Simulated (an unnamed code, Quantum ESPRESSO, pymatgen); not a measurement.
# How much do settings and programs move the PBEsol cell of HfMo2?, part 2 of 2

A determination of HfMo2 (Metallofizika (Akad. Nauk Ukraiskoi SSR, Inst. Metallofiziki) 46 84 1973; from the Crystallography Open Database) has the symmetry Fd-3m by its coordinates and, in the standard setting, a = 7.5500 Å; the temperature isn't stated. Of 3 other database entries left by a screen for date, conditions and known doubts (one for each paper, copies merged, outliers from papers on other subjects dropped), 2 agree within 0.3 % on the edges; their volumes differ by -0.2 to +1.1 %. The edges are given to two decimals, so volume errors under about 0.2 % aren't resolved. The calculations give a static lattice, without the thermal and zero-point expansion that the measured cell holds, so a cell somewhat smaller than measured can be the better one. Before PBEsol is judged against this, how far do numerical settings and the program move its result?

Plane-wave DFT relaxations.

So far. Step 5 (PBEsol, norm-conserving): PBEsol, norm-conserving: volume error -2.1 %, against -2.3 % for PBEsol; the edges move by 0.05 % at most. Step 6 (PBEsol, smearing 0.01 eV): PBEsol, smearing 0.01 eV: volume error -2.3 %, against -2.3 % for PBEsol; the edges move by 0.01 % at most.

## Step 7: PBEsol (QE, GBRV)

Level of this step: DFT, PBEsol, plane waves, GBRV 1.5 ultrasoft potentials, scalar-relativistic, no spin, cell and ions relaxed at zero pressure, no thermal or zero-point expansion (Quantum ESPRESSO).

PBEsol is run once more in Quantum ESPRESSO, as an independent check.

Input file pw.in:

```
&control
  calculation = 'vc-relax'
  pseudo_dir = './'
  outdir = './tmp'
  disk_io = 'none'
  tstress = .true.
  tprnfor = .true.
  forc_conv_thr = 3.89e-04
  etot_conv_thr = 1.0e-4
  nstep = 60
/
&system
  ibrav = 0
  nat = 6
  ntyp = 2
  ecutwfc = 40
  ecutrho = 240
  occupations = 'smearing'
  smearing = 'fd'
  degauss = 0.00367
/
&electrons
  conv_thr = 3.0e-08
  mixing_beta = 0.4
  electron_maxstep = 120
/
&ions
/
&cell
  press_conv_thr = 0.15
/
ATOMIC_SPECIES
  Hf 178.490 hf_pbesol_v1.uspp.F.UPF
  Mo 95.950 mo_pbesol_v1.uspp.F.UPF
CELL_PARAMETERS angstrom
  0.00000000 3.77500000 3.77500000
  3.77500000 0.00000000 3.77500000
  3.77500000 3.77500000 0.00000000
ATOMIC_POSITIONS crystal
  Hf 0.00000000 0.00000000 0.00000000
  Hf 0.25000000 0.25000000 0.25000000
  Mo 0.62500000 0.62500000 0.62500000
  Mo 0.12500000 0.62500000 0.62500000
  Mo 0.62500000 0.62500000 0.12500000
  Mo 0.62500000 0.12500000 0.62500000
K_POINTS automatic
  8 8 8 0 0 0
```

Command:

```bash
OMP_NUM_THREADS=1 mpirun -n 4 pw.x -nk 4 -in pw.in > pw.x.log
```

Output:

```text
Program PWSCF v.7.5 starts

     This program is part of the open-source Quantum ESPRESSO suite
     for quantum simulation of materials; please cite
         "P. Giannozzi et al., J. Phys.:Condens. Matter 21 395502 (2009);
         "P. Giannozzi et al., J. Phys.:Condens. Matter 29 465901 (2017);
         "P. Giannozzi et al., J. Chem. Phys. 152 154105 (2020);
          URL
     in publications or presentations arising from this work. More details at

[...]
-0.00000000   0.00000118  -0.00000000           -0.00        0.17       -0.00
  -0.00000000  -0.00000000   0.00000118           -0.00       -0.00        0.17

     Message from routine punch:
     Nothing written, as per user request (disk_io='none')

     [... timings left out ...]
=------------------------------------------------------------------------------=
   JOB DONE.
=------------------------------------------------------------------------------=
[key lines of the parts left out:]
!    total energy              =    -874.50042855 Ry
the Fermi energy is    18.5406 ev
convergence has been achieved in  14 iterations
```

Conventional cell: a = 7.4857 Å (-0.85 %); volume 17.478 Å³ an atom.

PBEsol (QE, GBRV): volume error -2.5 %, against -2.3 % for PBEsol; the edges move by 0.08 % at most.

## Step 8: PBEsol, one more line

The next run changes the settings shown in the input.

Input file input.yaml:

```yaml
crystal:
  lattice:
    - [0.0, 3.775, 3.775]
    - [3.775, 0.0, 3.775]
    - [3.775, 3.775, 0.0]
  atoms:
    - { symbol: Hf, position: [0.0, 0.0, 0.0] }
    - { symbol: Hf, position: [0.25, 0.25, 0.25] }
    - { symbol: Mo, position: [0.625, 0.625, 0.625] }
    - { symbol: Mo, position: [0.125, 0.625, 0.625] }
    - { symbol: Mo, position: [0.625, 0.625, 0.125] }
    - { symbol: Mo, position: [0.625, 0.125, 0.625] }
kpoints:
  mp_grid: { grid: [8, 8, 8] }
scf:
  occupations: { method: fermi_dirac, width: 0.05 }
  max_iter: 80
hamiltonian:
  xc: pbesol
  pseudopotentials: { kind: paw, paw: { folder: soft_1 }, xc_functional: pbe }
relax:
  f_tol: 0.01
  max_steps: 30
  cell: { stress_tol: 0.02 }
output:
  forces: true
  stress: true
vc_relax: 3
```

Command:

```bash
dft run input.yaml --threads 4 --pin off --max-ram 10240MiB --backend cpu --events-out ev --progress --plain --runs-dir out
```

Output:

```text
Error: YAML parse error: error: line 28 column 1: unknown field `vc_relax`, expected one of crystal, accuracy, basis, kpoints, hamiltonian, magnetization, projection, total_charge, correlation, batch, efield, external_charges, scf, relax, neb, saddle, md, ramp, phonons, dielectric, real_time, elastic, magnetic_configurations, gw, evaluate, workflow, output, checkpoint, execution
  --> <input>:28:1
   |
26 |   forces: true
27 |   stress: true
28 | vc_relax: 3
   | ^ unknown field `vc_relax`, expected one of crystal, accuracy, basis, kpoints, hamiltonian, magnetization, projection, total_charge, correlation, batch, efield, external_charges, scf, relax, neb, saddle, md, ramp, phonons, dielectric, real_time, elastic, magnetic_configurations, gw, evaluate, workflow, output, checkpoint, execution
```

The job ended after 0.02 s (4 threads; peak memory 0.023 GiB).

The run ended with an error.

The program's message: “Error: YAML parse error: error: line 28 column 1: unknown field `vc_relax`, expected one of crystal, accuracy, basis, kpoints, hamiltonian, magnetization, projection, total_charge, correlation, batch, …”

The fault put into the input: a keyword of another program.

The parser knows no such key and stops before any work. The cure is to delete the line or use this program's own name for the setting.

## Step 9: All runs together

```tsv
run	Δa (%)	ΔV (%)	wall time
PBEsol	-0.77	-2.3	16 s
PBEsol, cutoff 600 eV	-0.77	-2.3	22 s
PBEsol, k-mesh 10×10×10	-0.74	-2.2	23 s
PBEsol, norm-conserving	-0.72	-2.1	33 s
PBEsol, smearing 0.01 eV	-0.77	-2.3	15 s
PBEsol (QE, GBRV)	-0.85	-2.5	–
```

The unnamed code times are on 4 threads of Arm Neoverse V2, shared host.

## Step 10: Summary of results

```
measured volume                  : 17.932 Å³ an atom
PBEsol, base settings            : 17.521 Å³ an atom (-2.3 %)
range over the runs of the table : -2.5 to -2.1 %
```

Among the runs of the table, settings and programs move the PBEsol volume by 0.2 points at most (PBEsol (QE, GBRV)) and single edges by 0.08 %, against a volume error of -2.3 % in the base run. A denser mesh and a higher cutoff move no edge by more than 0.04 %. Across programs and their potentials the volume differs by -0.2 points (PBEsol (QE, GBRV)); their own cutoffs and meshes weren't tested, so this compares set-ups and not programs. Thermal and zero-point motion add to the measured volume, from a few tenths of a percent in stiff or open networks to a few percent in soft salts, soft metals and crystals of the lightest elements. A static lattice lacks it, so the fair target lies below the measured volume, by an amount that wasn't calculated. The other entries differ from the reference by up to 1.1 % in volume. No run shown here has spin-orbit coupling, which can matter for elements this heavy. The series held 15 more runs that this account leaves out, of which 5 used unsound settings on purpose. Their results may lie outside the ranges given here.

[Logs are printed without paths, hosts, clocks, repeated set-up lines and the standing remarks that a program may print on its own settings, such as how far it seeks lower states.]

[Hosts, paths, dates, database ids (printed as entryN), source tags and the programs' standing remarks are cut or masked in the printed files.]

[Quantum ESPRESSO's closing line is left out.]
